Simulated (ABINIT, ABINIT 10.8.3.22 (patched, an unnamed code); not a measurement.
**Li2HN (R3m): G0W0 on several meshes in ABINIT**

Wanted: mesh dependence and cost of G0W0 for Li2HN (R3m).

Program: ABINIT 10.8.3.22 (patched build). Level of theory: PBEsol and many-body steps on it, plane waves. Results are calculated unless marked as measured.

## 1. Starting point

Symmetry: R3m, No. 160, trigonal system. The conventional cell has a = 3.603 Å, b = 3.603 Å, c = 9.097 Å, α = 90.00°, β = 90.00°, γ = 120.00°. Nearest to Li lie 1 H at 1.76 Å and 3 N at 2.09 Å. Nearest to Li lie 4 N at 2.07 to 2.29 Å and 3 H at 2.08 Å. Nearest to H lie 1 N at 1.03 Å and 4 Li at 1.76 to 2.08 Å. N has 1 H at 1.03 Å and 7 Li at 2.07 to 2.29 Å nearest. Farther neighbours and most contacts between anions are not listed.

The cell and positions are those that the Materials Project relaxed with its own functionals (PBE, PBE+U or r2SCAN), kept fixed.

## 2. Empty states on the mesh, 4×4×4 mesh, 91 bands

This step: ABINIT 10.8.3.22 (patched build); DFT, PBEsol, plane waves, norm-conserving pseudopotentials.

The sums over transitions need many empty states on a uniform mesh; this step solves for them.

Contents of run.abi:

```
acell 3*1.0 Angstrom
rprim 
  1.801550854310 1.040125870694 3.032341226900
  -1.801550854310 1.040125870694 3.032341226900
  0.000000000000 -2.080251741389 3.032341226900
ntypat 3
znucl 3 1 7
natom 4
typat 1 1 2 3
xred 
  0.282210000000 0.282210000000 0.282210000000
  0.747246000000 0.747246000000 0.747246000000
  0.088517000000 0.088517000000 0.088517000000
  0.975026000000 0.975026000000 0.975026000000
pp_dirpath "pseudos"
pseudos "Li.upf, H.upf, N.upf"
ecut 36
ngkpt 4 4 4
nshiftk 1
shiftk 0 0 0
kptopt 1
chksymbreak 0
iscf -2
irdden 1
istwfk *1
nband 91
nbdbuf 8
tolwfr 1e-09
nstep 60
prtvol 0
indata_prefix "in"
outdata_prefix "out"
tmpdata_prefix "tmp"
```

Started as:

```console
> abinit run.abi > log
```

Numbers of over 12 decimals in the logs are rounded to 6 here.

The log of the run:

```text
.Version 10.8.3.22 of ABINIT. v10.8.2 released Aug 2026.

 Symmetries : space group R3 m (#160); Bravais hR (rhombohedral)
[... echo of the input left out ...]
== DATASET  1 ==================================================================
-   mpi_nproc: 1, omp_nthreads: -1 (-1 if OMP is not activated)

--- !DatasetInfo
iteration_state: {dtset: 1, }
dimensions: {natom: 4, nkpt: 13, mband: 91, nsppol: 1, nspinor: 1, nspden: 1, mpw: 2393, }
cutoff_energies: {ecut:  36.0, pawecutdg:  -1.0, }
[...]
3.38784    3.46328    3.47474    3.47474    3.55878    3.55878    3.56822    3.60286
   3.60286    3.61822    3.61822    3.66678    3.68075    3.68075    3.72990    3.72993
   3.73372    3.75151    3.77851
 prteigrs : prtvol=0 or 1, do not print more k-points.

== END DATASET(S) ==============================================================
================================================================================

 -outvars: echo values of variables after computation  --------
            nband          91
             nkpt          13
          spgroup         160
 [... the other variables as echoed above ...]

 Calculation completed.
```

Run time: 65 s. Hardware: 1 MPI rank of Arm Neoverse V1, shared host; peak memory 0.1 GiB.

Numbers from this step:

```
gap                                                           : 2.408 eV
k of the valence top                                          : 0, 0, 0
k of the conduction bottom                                    : 0, 0, 0
least direct gap                                              : 2.408 eV
k points computed                                             : 13
lowest point of the top converged band, above the valence top : 89.4855 eV
```

On this mesh the gap is 2.408 eV.

The density comes from a self-consistent run that is not shown.

## 3. Screening, 4×4×4 mesh, 37 bands, screening to 114.3 eV

The RPA dielectric matrix is built and inverted for each q.

This step: RPA screening on PBEsol, plane waves, norm-conserving pseudopotentials.

run.abi: that of step 2 with these lines changed.

```diff
@@ -22,10 +22,11 @@
 chksymbreak 0
-iscf -2
-irdden 1
 istwfk *1
-nband 91
-nbdbuf 8
-tolwfr 1e-09
-nstep 60
-prtvol 0
+occopt 1
+irdwfk 1
+optdriver 3
+nband 37
+ecuteps 4.2
+inclvkb 2
+awtr 1
+symchi 1
 indata_prefix "in"
```

Started as:

```console
> abinit run.abi > log
```

The log of the run:

```text
.Version 10.8.3.22 of ABINIT. v10.8.2 released Aug 2026.

 Symmetries : space group R3 m (#160); Bravais hR (rhombohedral)
[... echo of the input left out ...]
== DATASET  1 ==================================================================
-   mpi_nproc: 1, omp_nthreads: -1 (-1 if OMP is not activated)

--- !DatasetInfo
iteration_state: {dtset: 1, }
dimensions: {natom: 4, nkpt: 13, mband: 37, nsppol: 1, nspinor: 1, nspden: 1, mpw: 2393, }
cutoff_energies: {ecut:  36.0, pawecutdg:  -1.0, }
electrons: {nelect:   1.20000000E+01, charge:   0.00000000E+00, occopt:   1.00000000E+00, tsmear:   1.00000000E-02, }

 SCREENING: Calculation of the susceptibility and dielectric matrices

 Based on a program developped by R.W. Godby, V. Olevano, G. Onida, and L. Reining.
 Incorporated in ABINIT by V. Olevano, G.-M. Rignanese, and M. Torrent.
.Using double precision arithmetic ; gwpc =  8

[... cell and pseudopotentials left out ...]
--------------------------------------------------------------------------------

 ==== K-mesh for the wavefunctions ====
 Number of points in the irreducible wedge :    13
[... list of points left out ...]
 Together with  6 symmetry operations and time-reversal symmetry
 yields    64 points in the full Brillouin Zone.

 ==== Q-mesh for the screening function ====
 Number of points in the irreducible wedge :    13
[... list of points left out ...]
 Together with  6 symmetry operations and time-reversal symmetry
 yields    64 points in the full Brillouin Zone.

 setmesh: FFT mesh size selected  =    25x   25x   25
          total number of points  =        15625

 vcoul_init : cutoff-mode = AUXILIARY_FUNCTION
 q-points for optical limit:   1
     1)      0.000010    0.000020    0.000030

- screening: taking advantage of time-reversal symmetry
- Maximum band index for partially occupied states nbvw = 6
- Remaining bands to be divided among processors   nbcw = 31
- Number of bands treated by each node ~31

 Number of electrons calculated from density =   12.0000; Expected =   12.0000
 average of density, n =  0.052158
 r_s =    1.6603
 omega_plasma =   22.0301 [eV]

 calculating chi0 at frequencies [eV] :
  1    0.000000E+00    0.000000E+00
  2    0.000000E+00    2.203013E+01

--------------------------------------------------------------------------------
  q-point number  1        q = ( 0.000000, 0.000000, 0.000000) [r.l.u.]
--------------------------------------------------------------------------------
[... chi0 elements left out ...]
 For q-point:  0.000010 0.000020 0.000030
  dielectric constant =   3.6342
  dielectric constant without local fields =   4.1518

  Average fulfillment of the sum rule on Im[epsilon] for q-point    1 :     50.84  [%]
[... wings left out ...]
  q-point number  2        q = ( 0.250000, 0.000000, 0.000000) [r.l.u.]
--------------------------------------------------------------------------------
[... chi0 elements left out ...]
  Average fulfillment of the sum rule on Im[epsilon] for q-point    2 :     68.56  [%]

 [... 11 further q-points ...]
```

Elapsed: 21 s, on 1 MPI rank; peak memory 0.19 GiB.

This step gave:

```yaml
eps_infinity_with_local_fields_on_this_mesh_along_the_program_s_q_direction: 3.634
the_same_without_local_fields: 4.152
plasma_frequency: 22.03 eV
plane_waves_in_the_screening_matrix: 101
```

Local fields lower ε∞ by 12 %. On a Γ-centred mesh this coarse the value itself is usually too large, while a short band sum pulls it down.

## 4. 4×4×4

The self-energy is evaluated for the states that the input lists, and the levels follow from it, in one-shot runs by the linearised quasiparticle equation.

This step: G0W0 on PBEsol, plane waves, norm-conserving pseudopotentials.

run.abi: that of step 3 with these lines changed.

```diff
@@ -25,8 +25,15 @@
 irdwfk 1
-optdriver 3
+optdriver 4
 nband 37
+gwcalctyp 0
+ecutsigx 36
+symsigma 1
+nkptgw 1
+kptgw 
+  0.0000000000 0.0000000000 0.0000000000
+bdgw 
+  5 8
 ecuteps 4.2
-inclvkb 2
-awtr 1
-symchi 1
+irdscr 1
+ppmodel 1
 indata_prefix "in"
```

Started as:

```console
> abinit run.abi > log
```

The log of the run:

```text
.Version 10.8.3.22 of ABINIT. v10.8.2 released Aug 2026.

 Symmetries : space group R3 m (#160); Bravais hR (rhombohedral)
[... echo of the input left out ...]
== DATASET  1 ==================================================================
-   mpi_nproc: 1, omp_nthreads: -1 (-1 if OMP is not activated)

--- !DatasetInfo
iteration_state: {dtset: 1, }
dimensions: {natom: 4, nkpt: 13, mband: 37, nsppol: 1, nspinor: 1, nspden: 1, mpw: 2393, }
cutoff_energies: {ecut:  36.0, pawecutdg:  -1.0, }
electrons: {nelect:   1.20000000E+01, charge:   0.00000000E+00, occopt:   1.00000000E+00, tsmear:   1.00000000E-02, }

 SIGMA: Calculation of the GW corrections

 Based on a program developped by R.W. Godby, V. Olevano, G. Onida, and L. Reining.
 Incorporated in ABINIT by V. Olevano, G.-M. Rignanese, and M. Torrent.
.Using double precision arithmetic ; gwpc =  8

[... cell and pseudopotentials left out ...]
--------------------------------------------------------------------------------

 ==== K-mesh for the wavefunctions ====
 Number of points in the irreducible wedge :    13
[... list of points left out ...]
 Together with  6 symmetry operations and time-reversal symmetry
 yields    64 points in the full Brillouin Zone.

 ==== Q-mesh for screening function ====
 Number of points in the irreducible wedge :    13
[... list of points left out ...]
 Together with  6 symmetry operations and time-reversal symmetry
 yields    64 points in the full Brillouin Zone.

 vcoul_init : cutoff-mode = AUXILIARY_FUNCTION
 q-points for optical limit:   1
     1)      0.000010    0.000020    0.000030
 setmesh: FFT mesh size selected  =    40x   40x   40
          total number of points  =        64000

 Number of electrons calculated from density =   12.0000; Expected =   12.0000
 average of density, n =  0.052158
 r_s =    1.6603
 omega_plasma =   22.0301 [eV]

 === KS Band Gaps ===
  >>>> For spin  1
   Minimum direct gap =   2.4084 [eV], located at k-point      :   0.0000  0.0000  0.0000
   Fundamental gap    =   2.4084 [eV], Top of valence bands at :   0.0000  0.0000  0.0000
                                       Bottom of conduction at :   0.0000  0.0000  0.0000
 SIGMA fundamental parameters:
 PLASMON POLE MODEL  1
 number of plane-waves for SigmaX                 2373
 number of plane-waves for SigmaC and W            101
 number of plane-waves for wavefunctions          2373
 number of bands                                    37
 number of independent spin polarizations            1
 number of spinorial components                      1
 number of k-points in IBZ                          13
 number of q-points in IBZ                          13
 number of symmetry operations                       6
 number of k-points in BZ                           64
 number of q-points in BZ                           64
 number of frequencies for dSigma/dE                 9
 frequency step for dSigma/dE [eV]                0.25
 number of omega for Sigma on real axis              0
 max omega for Sigma on real axis  [eV]           0.00
 zcut for avoiding poles [eV]                     0.10

 EPSILON^-1 parameters (SCR file):
 dimension of the eps^-1 matrix on file            101
 dimension of the eps^-1 matrix used               101
 number of plane-waves for wavefunctions          2373
 number of bands                                    37
 number of q-points in IBZ                          13
 number of frequencies                               2
 number of real frequencies                          1
 number of imag frequencies                          1

 matrix elements of self-energy operator (all in [eV])

 Perturbative Calculation

--- !SelfEnergy_ee
iteration_state: {dtset: 1, }
kpoint     : [   0.000,    0.000,    0.000, ]
spin       : 1
KS_gap     :    2.408
QP_gap     :    3.936
Delta_QP_KS:    1.528
data: !SigmaeeData |
     Band     E0 <VxcDFT>   SigX SigC(E0)      Z dSigC/dE  Sig(E)    E-E0       E
        5   1.344 -15.942 -19.982   3.322   0.772  -0.296 -16.495  -0.554   0.791
        6   1.344 -15.942 -19.982   3.322   0.772  -0.296 -16.495  -0.554   0.791
        7   3.753 -10.253  -5.816  -3.247   0.819  -0.221  -9.279   0.974   4.727
        8   8.129  -9.332  -4.079  -3.695   0.824  -0.213  -8.048   1.284   9.412

== END DATASET(S) ==============================================================
================================================================================

 -outvars: echo values of variables after computation  --------
           etotal      0.0000000000E+00
            nband          37
             nkpt          13
          spgroup         160
 [... the other variables as echoed above ...]

 Calculation completed.
```

Wall time 3.4 s (1 MPI rank); peak memory 0.2 GiB.

Numbers from this step:

```
G0W0 gap on the points computed              : 3.936 eV
starting gap on the mesh                     : 2.408 eV
k of the valence top                         : 0, 0, 0
k of the conduction bottom                   : 0, 0, 0
Z at the valence top                         : 0.772
Z at the conduction bottom                   : 0.819
least direct G0W0 gap on the computed points : 3.936 eV
```

The gap on the mesh goes from 2.41 eV to 3.94 eV, a correction of +1.53 eV.

## 5. Empty states on the mesh, 6×6×6 mesh, 41 bands

This step: DFT, PBEsol, plane waves, norm-conserving pseudopotentials.

run.abi: that of step 4 with these lines changed.

```diff
@@ -17,3 +17,3 @@
 ecut 36
-ngkpt 4 4 4
+ngkpt 6 6 6
 nshiftk 1
@@ -22,18 +22,10 @@
 chksymbreak 0
+iscf -2
+irdden 1
 istwfk *1
-occopt 1
-irdwfk 1
-optdriver 4
-nband 37
-gwcalctyp 0
-ecutsigx 36
-symsigma 1
-nkptgw 1
-kptgw 
-  0.0000000000 0.0000000000 0.0000000000
-bdgw 
-  5 8
-ecuteps 4.2
-irdscr 1
-ppmodel 1
+nband 41
+nbdbuf 4
+tolwfr 1e-09
+nstep 60
+prtvol 0
 indata_prefix "in"
```

Started as:

```console
> abinit run.abi > log
```

The log of the run:

```text
.Version 10.8.3.22 of ABINIT. v10.8.2 released Aug 2026.

 Symmetries : space group R3 m (#160); Bravais hR (rhombohedral)
[... echo of the input left out ...]
== DATASET  1 ==================================================================
-   mpi_nproc: 1, omp_nthreads: -1 (-1 if OMP is not activated)

--- !DatasetInfo
iteration_state: {dtset: 1, }
dimensions: {natom: 4, nkpt: 32, mband: 41, nsppol: 1, nspinor: 1, nspden: 1, mpw: 2391, }
cutoff_energies: {ecut:  36.0, pawecutdg:  -1.0, }
[...]
1.42527    1.44335    1.44335    1.48238    1.51737    1.59375    1.59375    1.71461
   1.74807    1.74807    1.75679    1.89976    1.95630    1.95630    1.97453    1.98807
   1.98818
 prteigrs : prtvol=0 or 1, do not print more k-points.

== END DATASET(S) ==============================================================
================================================================================

 -outvars: echo values of variables after computation  --------
            nband          41
             nkpt          32
          spgroup         160
 [... the other variables as echoed above ...]

 Calculation completed.
```

Elapsed: 48 s, on 1 MPI rank; peak memory 0.1 GiB.

This step gave:

| Property | Result |
| --- | --- |
| gap | 2.408 eV |
| k of the valence top | 0, 0, 0 |
| k of the conduction bottom | 0, 0, 0 |
| least direct gap | 2.408 eV |
| k points computed | 32 |
| lowest point of the top converged band, above the valence top | 46.71 eV |

On this mesh the gap is 2.408 eV.

(Part 1 of 2 ends here.)

[Paths, hosts, dates, memory and timing lines, banners, echoed tables and standing remarks are left out of the program output.]

[Logs are printed without paths, hosts, clocks, repeated set-up lines and the standing remarks that a program may print on its own settings, such as how far it seeks lower states.]

[Runs of the session that timed out or met a known fault of the program may be left out.]

[Hosts, paths, dates, database ids (printed as entryN), source tags and the programs' standing remarks are cut or masked in the printed files.]

[G0W0 gaps are taken among the corrected bands and points alone; a level outside them can change the order at an edge.]

[Where the unnamed code stands beside ABINIT at settings called matched, ABINIT's density can come from a denser mesh and the files from another edition; pairs whose starting gaps differed by over 0.03 eV were left out, so agreement reads better than it is.]
